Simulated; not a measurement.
**Band gap of CaZrS3 (Pnma) from density functionals to GW**

What gap does each level of theory give for CaZrS3 (Pnma), and in what time?

Main program and level: unnamed code; density functionals, hybrids and G0W0, plane waves, PAW.

## (1) Starting point

The structure is orthorhombic, space group Pnma (No. 62). The conventional cell has a = 7.082 Å, b = 9.662 Å, c = 6.588 Å, α = 90.00°, β = 90.00°, γ = 90.00°. Nearest to Ca lie 8 S at 2.83 to 3.42 Å. Nearest to Zr lie 6 S at 2.56 to 2.58 Å. Nearest to S lie 2 Zr at 2.56 to 2.58 Å and 3 Ca at 2.87 to 3.42 Å. Nearest to S lie 2 Zr at 2.56 Å and 2 Ca at 2.83 to 2.84 Å. Farther neighbours and most contacts between anions are not listed.

The cell and positions are those that the Materials Project relaxed with its own functionals (PBE, PBE+U or r2SCAN), kept fixed. The default PAW set here is soft_2. Its files were made with PBE.

## (2) LDA on the 4×4×4 mesh

Levels along a band path and on the mesh show where this functional puts the band edges.

This step: DFT, LDA, plane waves, PAW.

File input.yaml:

```yaml
crystal:
  lattice:
    - [7.082334, 0.0, 0.0]
    - [0.0, 9.662054, 0.0]
    - [0.0, 0.0, 6.5877]
  atoms:
    - { symbol: Ca, position: [0.09278, 0.25, 0.033387] }
    - { symbol: Ca, position: [0.40722, 0.75, 0.533387] }
    - { symbol: Ca, position: [0.59278, 0.25, 0.466613] }
    - { symbol: Ca, position: [0.90722, 0.75, 0.966613] }
    - { symbol: Zr, position: [0.0, 0.0, 0.5] }
    - { symbol: Zr, position: [0.5, 0.0, 0.0] }
    - { symbol: Zr, position: [0.5, 0.5, 0.0] }
    - { symbol: Zr, position: [0.0, 0.5, 0.5] }
    - { symbol: S, position: [0.190566, 0.56411, 0.816615] }
    - { symbol: S, position: [0.309434, 0.43589, 0.316615] }
    - { symbol: S, position: [0.690566, 0.93589, 0.683385] }
    - { symbol: S, position: [0.809434, 0.06411, 0.183385] }
    - { symbol: S, position: [0.809434, 0.43589, 0.183385] }
    - { symbol: S, position: [0.690566, 0.56411, 0.683385] }
    - { symbol: S, position: [0.309434, 0.06411, 0.316615] }
    - { symbol: S, position: [0.190566, 0.93589, 0.816615] }
    - { symbol: S, position: [0.965508, 0.25, 0.625417] }
    - { symbol: S, position: [0.534492, 0.75, 0.125417] }
    - { symbol: S, position: [0.465508, 0.25, 0.874583] }
    - { symbol: S, position: [0.034492, 0.75, 0.374583] }
kpoints:
  mp_grid: { grid: [4, 4, 4] }
  band_path:
    path:
      - [[0.0, 0.0, 0.0], [0.5, 0.0, 0.0], [0.5, 0.5, 0.0], [0.0, 0.5, 0.0], [0.0, 0.0, 0.0], [0.0, 0.0, 0.5], [0.5, 0.0, 0.5], [0.5, 0.5, 0.5], [0.0, 0.5, 0.5], [0.0, 0.0, 0.5]]
      - [[0.5, 0.0, 0.0], [0.5, 0.0, 0.5]]
      - [[0.0, 0.5, 0.0], [0.0, 0.5, 0.5]]
      - [[0.5, 0.5, 0.0], [0.5, 0.5, 0.5]]
    npoints: 10
hamiltonian:
  xc: lda
scf:
  occupations: { method: fermi_dirac, width: 0.02 }
  n_extra_bands: 10
output:
  eigenvalues: true
```

Started as:

```sh
dft run input.yaml --threads 24 --pin off --max-ram 82944MiB --backend cuda --events-out ev --progress --plain --runs-dir out --devices 1 --max-vram 78GiB
```

Numbers of over 12 decimals in the logs are rounded to 6 here.

What it wrote:

```text
scf.n_extra_bands = 10 over 80 filled bands (N_el = 160.0): the run solves 90 bands
GPUs: using 1 of 1 available (devices: 1).
Engine: dft, aarch64-unknown-linux-gnu
Pseudopotentials: kind: paw
Pseudopotential: Ca, paw, valence charge 10, recommended cutoff 420 eV (normal), Ca.paw
Pseudopotential: Zr, paw, valence charge 12, recommended cutoff 420 eV (normal), Zr.paw
Pseudopotential: S, paw, valence charge 6, recommended cutoff 420 eV (normal), S.paw
Functional definition: SPW92
  exchange = slater_x
  correlation = pw_c
device memory: the entry about to start is reckoned to put 9.8 GiB on a device that reports 180.5 GiB free (of which the cap on the GPU budget leaves the run 78.0 GiB)
GPU FFT provider: cuFFT
GPU libraries: cuBLAS 13.8.1, cuFFT 12.4.0, cuSOLVER 12.3.2
GPU matrix products: emulated (plane waves: as basis.precision tells), large ones in fixed point in workspaces of 1.00 GiB
Crystal: 20 atoms, lattice volume = 450.796 Å³
Basis set: ecut = 420 eV, 8793 PW (Γ)
Bands: 90, of which v1, the nominal top of the filled ones, is band 80 counted from 1 (79 counted from 0)
Symmetry: 8 space group operations
Space group: Pnma (ITA 62), of the structure as read, at distance tolerance 7.7e-5 Å
k-points: 27 of 64
Non-local potential: Ca, projectors of the file, l = 0: 3, l = 1: 2, l = 2: 2
Non-local potential: Zr, projectors of the file, l = 0: 3, l = 1: 2, l = 2: 2, l = 3: 2
Non-local potential: S, projectors of the file, l = 0: 2, l = 1: 2, l = 2: 2
PAW form: soft (Blöchl's): semilocal exchange-correlation on the pseudo side does not see the compensation charge
PAW frozen core: Ca, regenerated for the run's functional, and the local potential with it (the file was generated under x = pbe(κ = 0.804, μ = 0.219515), c = pbe(β = 0.066725))
PAW frozen core: Zr, regenerated for the run's functional, and the local potential with it (the file was generated under x = pbe(κ = 0.804, μ = 0.219515), c = pbe(β = 0.066725))
PAW frozen core: S, regenerated for the run's functional, and the local potential with it (the file was generated under x = pbe(κ = 0.804, μ = 0.219515), c = pbe(β = 0.066725))
PAW one-centre angular grid: Ca, 110 points (default); XC on 64 Gauss nodes
PAW one-centre angular grid: Zr, 590 points (default); XC on 64 Gauss nodes
PAW one-centre angular grid: S, 110 points (default); XC on 64 Gauss nodes
Initial density: superposition of atomic densities (neutral atoms: chi_scale 0, normalization atom), corrected by the library's trained network
Initial wavefunctions: pseudopotential atomic-orbital guess
GPU buffer pool allocated for 155520 grid points (all kernels)
GPU transforms: local potential and band sums: pruned to the plane-wave sphere, on 48×72×45
Functional: x = slater, c = lda
SCF iter   1: F=—  HF=-33871.072114 eV  |F-HF|=—  |Δ(HF+E_count)|=         —  Δρ=7.31e-3  dr2=3.72e-1  ethr=1.77e-3  ⟨swp⟩=9.3  Hψ=11632  notcnv=0
preconditioner: auto → Resta (q_TF=auto, 2.296 Å⁻¹)  ε∞=8.1  [insulator: Δε(μ)=0.983 eV  Ē_g=6.442 eV  σ=0.020 eV  W_gap=1.00  n_scr=94 (ndim 8)  ℏωp=17.1 eV  f_vac=0.000  D(μ)=0.00/eV (n_scr^D=0)  ε∞_Penn≈8.1]
SCF iter   2: F=—  HF=-33870.998865 eV  |F-HF|=—  |Δ(HF+E_count)|=   7.32e-2  Δρ=3.14e-3  dr2=3.18e-2  ethr=2.33e-4  ⟨swp⟩=2.6  Hψ=4097  notcnv=0  defer=54
SCF iter   3: F=—  HF=-33870.992635 eV  |F-HF|=—  |Δ(HF+E_count)|=   6.23e-3  Δρ=1.41e-3  dr2=7.38e-3  ethr=1.99e-5  ⟨swp⟩=1.1  Hψ=2379  notcnv=0  defer=54
SCF iter   4: F=—  HF=-33870.991218 eV  |F-HF|=—  |Δ(HF+E_count)|=   1.42e-3  Δρ=1.51e-4  dr2=8.56e-5  ethr=4.61e-6  ⟨swp⟩=2.4  Hψ=3619  notcnv=0  defer=54
SCF iter   5: F=—  HF=-33870.991554 eV  |F-HF|=—  |Δ(HF+E_count)|=   3.36e-4  Δρ=3.42e-5  dr2=8.34e-6  ethr=5.35e-8  ⟨swp⟩=2.3  Hψ=4256  notcnv=0  defer=54
SCF iter   6: F=—  HF=-33870.991554 eV  |F-HF|=—  |Δ(HF+E_count)|=   5.86e-7  Δρ=9.06e-6  dr2=5.28e-7  ethr=5.21e-9  ⟨swp⟩=2.0  Hψ=3337  notcnv=0  defer=54
SCF iter   7: F=-33870.991554 eV  HF=-33870.991554 eV  |F-HF|=3.45e-8  |Δ(HF+E_count)|=   5.14e-9  Δρ=3.02e-6  dr2=6.86e-8  ethr=6.25e-11  ⟨swp⟩=8.9  Hψ=7611  notcnv=0
SCF 1 converged in 7 iterations: F = -33870.991554 eV  dr2 = 6.86e-8
[...]
device memory: the entry about to start is reckoned to put 39.4 GiB on a device that reports 181.7 GiB free (of which the cap on the GPU budget leaves the run 78.0 GiB)
NSCF: frozen V_eff on 124 k-points, pencils in batches of 32, up to order 396
SCF converged after 7 iterations
Free energy (F): -33870.991554 eV
Harris-Foulkes:  -33870.991554 eV  (|F-HF|=3.45e-8)
Internal energy: -33870.991554 eV  (E = F + TS)
E sigma→0 (E₀):  -33870.991554 eV
Fermi energy:    7.291963 eV
--- Per-component energies (eV) ---
  E_band       = -1197.057708
  E_kinetic    = 3723.456305
  E_local      = -7734.966120  (includes V_loc(G=0)·N_el)
  E_nonlocal   = 945.449741
  E_hartree    = 2514.534242
  E_xc         = -2342.418437
  E_vxc        = -2501.032441  (∫ρ·V_xc dr)
  E_paw        = -21483.564268  (= ΣΔE_a)
  E_vpaw       = -659.038160  (= ΣTr[D̂ρ^β])
  E_aug_tail   = 0.000088  (compensation charges beyond the density's cutoff)
  E_ewald      = -9497.935742
  E_core_change = 4.452637  (= ΣΔE_core)
  E_smearing   = -0.000000  (= −TS)
  E_closure    = -0.000000  (closes the sum)
  Σ components = -33870.991554   (vs F -33870.991554, Δ=0.00e0)
--- Band table (eV; the first three rows and the last of 27) ---
  k-point 0: bands = [... 76 lower, 6.3417, 6.5788, 6.6123, 6.7332, 7.8594, 7.9065, 7.9260, 8.1297, ... 6 higher]
  k-point 1: bands = [... 76 lower, 6.0137, 6.0359, 6.2916, 6.4465, 8.1814, 8.2062, 8.2986, 8.3868, ... 6 higher]
  k-point 2: bands = [... 76 lower, 6.0699, 6.0699, 6.1036, 6.1036, 8.5947, 8.5947, 8.7685, 8.7685, ... 6 higher]
  k-point 26: bands = [... 76 lower, 6.1012, 6.1012, 6.1012, 6.1012, 8.4711, 8.4711, 8.4711, 8.4711, ... 6 higher]
```

Elapsed: 3 s, on 1 × NVIDIA GB200 (shared by 2 runs) with 24 threads of Arm Neoverse V2, shared host; peak memory 1.2 GiB.

Reading the cycles: dr2 is the Hartree energy of the density residual (eV), the measure of convergence; HF is the Harris–Foulkes estimate of the energy, which meets the free energy F at convergence.

This step gave:

```yaml
filled_bands: 80
gap: 1.126 eV
valence_top_at: Γ
conduction_bottom_at: Γ
least_direct_gap: 1.126 eV
```

Over mesh and path the gap is 1.126 eV, direct, at k = Γ.

## (3) LDA+SOC on the 4×4×4 mesh

This run has two-component orbitals with spin-orbit coupling.

This step: DFT, LDA with spin-orbit coupling, plane waves, PAW.

Changes to input.yaml since step 2:

```diff
@@ -30,7 +30,11 @@
     path:
-      - [[0.0, 0.0, 0.0], [0.5, 0.0, 0.0], [0.5, 0.5, 0.0], [0.0, 0.5, 0.0], [0.0, 0.0, 0.0], [0.0, 0.0, 0.5], [0.5, 0.0, 0.5], [0.5, 0.5, 0.5], [0.0, 0.5, 0.5], [0.0, 0.0, 0.5]]
-      - [[0.5, 0.0, 0.0], [0.5, 0.0, 0.5]]
-      - [[0.0, 0.5, 0.0], [0.0, 0.5, 0.5]]
-      - [[0.5, 0.5, 0.0], [0.5, 0.5, 0.5]]
-    npoints: 10
+      - [0.0, 0.0, 0.0]
+      - [0.5, 0.0, 0.0]
+      - [0.5, 0.5, 0.0]
+      - [0.0, 0.5, 0.0]
+      - [0.0, 0.0, 0.5]
+      - [0.5, 0.0, 0.5]
+      - [0.5, 0.5, 0.5]
+      - [0.0, 0.5, 0.5]
+    npoints: 1
 hamiltonian:
@@ -39,3 +43,6 @@
   occupations: { method: fermi_dirac, width: 0.02 }
-  n_extra_bands: 10
+  n_extra_bands: 20
+magnetization:
+  noncollinear: true
+  spin_orbit: true
 output:
```

What it wrote:

```text
[...]
GPUs: using 1 of 1 available (devices: 1).
[...]
non-collinear run that drives no moment, with spin-orbit: no starting moment large enough to seed its density (crystal.atoms[].spin), no starting occupations that ask for one, no magnetisation constraint and no magnetic field, so the semilocal B_xc is pinned to zero
concurrent solve slots: 14 of 24 are kept, ahead of what memory takes: no pass of the eigensolver takes more rounds on 14
[...]
Crystal: 20 atoms, lattice volume = 450.796 Å³
Basis set: ecut = 420 eV, 8793 PW (Γ)
Bands: 180, of which v1, the nominal top of the filled ones, is band 160 counted from 1 (159 counted from 0)
Symmetry: 8 space group operations + 8 with time reversal
[...]
k-points: 27 of 64
Projection manifold: j_resolved (fully-relativistic pseudo-atomic orbitals)
[...]
SCF iter   1: F=—  HF=-33877.457630 eV  |F-HF|=—  |Δ(HF+E_count)|=         —  Δρ=3.53e-2  dr2=8.07e0  dr2_m=0.00e0 (ungated)  ethr=3.10e-3  |M|=0.00e0 ∫|m|=0.00e0 μB  |m|>n=0.0e0 m-floor=0.0e0 τ_xc=0.0e0  β_m=0.30  ⟨swp⟩=8.4  Hψ=13421  notcnv=0  defer=2
[...]
spin=Noncollinear: Resta preconditioning applied to the charge; magnetization (m_x, m_y, m_z) channels mix plain (no charge-response kernel on spin).
SCF iter   2: F=—  HF=-33875.887450 eV  |F-HF|=—  |Δ(HF+E_count)|=    1.57e0  Δρ=2.41e-2  dr2=3.85e0  dr2_m=0.00e0 (ungated)  ethr=3.10e-3  |M|=0.00e0 ∫|m|=0.00e0 μB  |m|>n=0.0e0 m-floor=0.0e0 τ_xc=0.0e0  β_m=0.60  ⟨swp⟩=2.2  Hψ=3030  notcnv=0  defer=320
SCF iter   3: F=—  HF=-33874.538567 eV  |F-HF|=—  |Δ(HF+E_count)|=    1.35e0  Δρ=5.11e-3  dr2=1.84e-1  dr2_m=0.00e0 (ungated)  ethr=2.40e-3  |M|=0.00e0 ∫|m|=0.00e0 μB  |m|>n=0.0e0 m-floor=0.0e0 τ_xc=0.0e0  β_m=0.73  ⟨swp⟩=2.9  Hψ=4509  notcnv=0  defer=326
[...]
SCF 1 converged in 9 iterations: F = -33874.490292 eV  dr2 = 4.08e-8
[...]
SCF converged after 9 iterations
[...]
```

Wall time 4.5 s (1 × NVIDIA GB200 (shared by 2 runs) with 24 threads); peak memory 1.8 GiB; 31 s of CPU time.

Numbers from this step:

| Quantity | Value |
| --- | --- |
| gap | 1.108 eV |
| valence top at | Γ |
| conduction bottom at | Γ |
| least direct gap | 1.108 eV |

Over mesh and listed points the gap is 1.108 eV, direct, at k = Γ. LDA+SOC against LDA: 1.108 − 1.126 = −0.018 eV, with the same mesh, set of files (read in its fully relativistic form for the spin-orbit run) and cutoff, and both edges at the same k points. The spin-orbit run sees mesh and listed points alone, so its gap is an upper bound: the coupling can move an edge off these points, and the change over the zone, its sign included where it is small, is not known.

## (4) HSE06 on the 2×2×2 mesh

HSE06 mixes in a quarter of exact exchange at short range.

This step: DFT, HSE06, plane waves, PAW.

Changes to input.yaml since step 3:

```diff
@@ -27,3 +27,3 @@
 kpoints:
-  mp_grid: { grid: [4, 4, 4] }
+  mp_grid: { grid: [2, 2, 2] }
   band_path:
@@ -40,9 +40,6 @@
 hamiltonian:
-  xc: lda
+  xc: hse06
 scf:
-  occupations: { method: fermi_dirac, width: 0.02 }
-  n_extra_bands: 20
-magnetization:
-  noncollinear: true
-  spin_orbit: true
+  occupations: { method: fixed }
+  n_extra_bands: 10
 output:
```

What it wrote:

```text
[...]
GPUs: using 1 of 1 available (devices: 1).
[...]
davidson cushion auto → on  (no smearing: the cushion is to keep the highest requested band from converging to the state above it; pin scf.eigensolver.cushion to override)
[...]
Crystal: 20 atoms, lattice volume = 450.796 Å³
Basis set: ecut = 420 eV, 8793 PW (Γ)
Bands: 90, of which v1, the nominal top of the filled ones, is band 80 counted from 1 (79 counted from 0)
[...]
Stability not checked: this state was not tested for a lower state beside it, because the functional holds exact exchange (a hybrid, or Hartree-Fock), whose exchange loop this test does not read (fock_operator; see scf.lower_state_search)
Free energy (F): -34883.455364 eV
Frozen-core exchange: fock
[...]
Internal energy: -34883.455364 eV  (E = F + TS)
E sigma→0 (E₀):  -34883.455364 eV
Fermi energy:    6.426521 eV
[...]
--- Band table (eV; the first three rows and the last of 8) ---
[...]
```

The job ended after 11 s (1 × NVIDIA GB200 (shared by 2 runs) with 24 threads; peak memory 2.1 GiB).

This step gave:

* gap: 2.016 eV
* valence top at: Γ
* conduction bottom at: Γ
* least direct gap: 2.016 eV
* exact-exchange fraction: 0.25

Over mesh and listed points the gap is 2.016 eV, direct, at k = Γ. HSE06 against LDA: 2.016 − 1.126 = +0.890 eV. The runs also differ in mesh (4×4×4 and 2×2×2), so how much of this comes from the functional alone is not known.

## (5) PBE0 on the 2×2×2 mesh

PBE0 mixes in a quarter of exact exchange at all distances.

This step: DFT, PBE0, plane waves, PAW.

Changes to input.yaml since step 4:

```diff
@@ -40,3 +40,3 @@
 hamiltonian:
-  xc: hse06
+  xc: pbe0
 scf:
```

What it wrote:

```text
[...]
GPUs: using 1 of 1 available (devices: 1).
[...]
Crystal: 20 atoms, lattice volume = 450.796 Å³
Basis set: ecut = 420 eV, 8793 PW (Γ)
Bands: 90, of which v1, the nominal top of the filled ones, is band 80 counted from 1 (79 counted from 0)
Symmetry: 8 space group operations
[...]
k-points: 8
[...]
hybrid outer 1: dexx = +1.496e-1 eV, tail = 3.29e-4 eV
[...]
SCF 3 converged in 7 iterations: F = -34885.635225 eV  dr2 = 3.03e-8
[...]
Free energy (F): -34885.635227 eV
Frozen-core exchange: fock
[...]
Internal energy: -34885.635227 eV  (E = F + TS)
E sigma→0 (E₀):  -34885.635227 eV
Fermi energy:    6.080236 eV
[...]
--- Band table (eV; the first three rows and the last of 8) ---
[...]
```

Wall time 11 s (1 × NVIDIA GB200 (shared by 2 runs) with 24 threads); peak memory 2.1 GiB; 92 s of CPU time.

This step gave:

| Property | Result |
| --- | --- |
| gap | 2.692 eV |
| valence top at | Γ |
| conduction bottom at | Γ |
| least direct gap | 2.692 eV |
| exact-exchange fraction | 0.25 |

Over mesh and listed points the gap is 2.692 eV, direct, at k = Γ. PBE0 against HSE06: 2.692 − 2.016 = +0.676 eV, with the same mesh, files and cutoff, and both edges at the same k points.

## (6) G0W0@LDA, 2×2×2 mesh, 873 empty bands, screening to 90 eV

G0W0 replaces the xc potential by a self-energy built once from the orbitals of the start. Levels are corrected in the window of bands that the input names, at points of the mesh.

This step: G0W0 on LDA, plane waves, PAW.

Changes to input.yaml since step 5:

```diff
@@ -28,19 +28,11 @@
   mp_grid: { grid: [2, 2, 2] }
-  band_path:
-    path:
-      - [0.0, 0.0, 0.0]
-      - [0.5, 0.0, 0.0]
-      - [0.5, 0.5, 0.0]
-      - [0.0, 0.5, 0.0]
-      - [0.0, 0.0, 0.5]
-      - [0.5, 0.0, 0.5]
-      - [0.5, 0.5, 0.5]
-      - [0.0, 0.5, 0.5]
-    npoints: 1
 hamiltonian:
-  xc: pbe0
+  xc: lda
 scf:
   occupations: { method: fixed }
-  n_extra_bands: 10
-output:
-  eigenvalues: true
+gw:
+  n_empty_bands: 873
+  ecut_chi: 90.0
+  qp_bands: [v4, c4]
+  qp_kpoints: band_edges
+  screening: { model: contour_deformation }
```

What it wrote:

```text
GPUs: using 1 of 1 available (devices: 1).
[...]
Crystal: 20 atoms, lattice volume = 450.796 Å³
Basis set: ecut = 420 eV, 8793 PW (Γ)
Bands: 100, of which v1, the nominal top of the filled ones, is band 80 counted from 1 (79 counted from 0)
Symmetry: 8 space group operations
[...]
k-points: 8
[...]
2    83      8.5042   -10.2949    -4.6699   -15.6748  0.7261     9.2343     9.2142  root *
     2    84      8.5042   -10.2949    -4.6699   -15.6748  0.7261     9.2343     9.2142  root *
[...]
7    81      8.4521   -10.1849    -4.6401   -15.5142  0.7270     9.1598     9.1414  root
     7    82      8.4521   -10.1849    -4.6401   -15.5142  0.7270     9.1598     9.1414  root
     7    83      8.4521   -10.1849    -4.6401   -15.5142  0.7270     9.1598     9.1414  root
     7    84      8.4521   -10.1849    -4.6401   -15.5142  0.7270     9.1598     9.1414  root
[key lines of the parts left out:]
SCF converged after 7 iterations
```

Run time: 16 s. Hardware: 1 × NVIDIA GB200 (shared by 2 runs) with 24 threads; peak memory 3.6 GiB.

This step gave:

- bands summed: 953
- RPA ε∞ on this mesh (eigenvalues): 11.56, 11.94, 14.63
- plane waves in the screening matrix: 879
- G0W0 gap over the corrected points: 2.002 eV
- k of the valence top: 0, 0, 0
- k of the conduction bottom: 0, 0, 0
- starting gap on the mesh: 1.092 eV
- Z at the valence top: 0.7277
- Z at the conduction bottom: 0.7341
- least direct G0W0 gap over the corrected points: 2.002 eV

Over all 8 irreducible mesh points the G0W0 gap is 2.002 eV, direct, at k = Γ. The LDA gap of this run on the mesh is 1.092 eV. The two states that bound the G0W0 gap lie that far apart at the start, so the correction of the gap is 2.002 − 1.092 = +0.910 eV. The program's warnings for this run: eigensolver not converged.

[end of part 1 of 2]

[Paths, hosts, dates, memory and timing lines, banners, echoed tables and standing remarks are left out of the program output.]

[Logs are printed without paths, hosts, clocks, repeated set-up lines and the standing remarks that a program may print on its own settings, such as how far it seeks lower states.]

[Runs of the session that timed out or met a known fault of the program may be left out.]

[Cells called generated may have been cut or substituted from an entry of the Crystallography Open Database or the Materials Project.]

[Hosts, paths, dates, database ids (printed as entryN), source tags and the programs' standing remarks are cut or masked in the printed files.]

[Where an RPA ε∞ is given, it is that of the G0W0 mesh and is not shown converged in it. Names of k-points follow the symmetry that the program found, which can be lower than the space group named. Band edges on a path are those of the sampled points; other points can move an edge, and change direct to indirect where valleys lie close.]

[Hybrid gaps are those of their k-mesh and are not shown converged in it.]
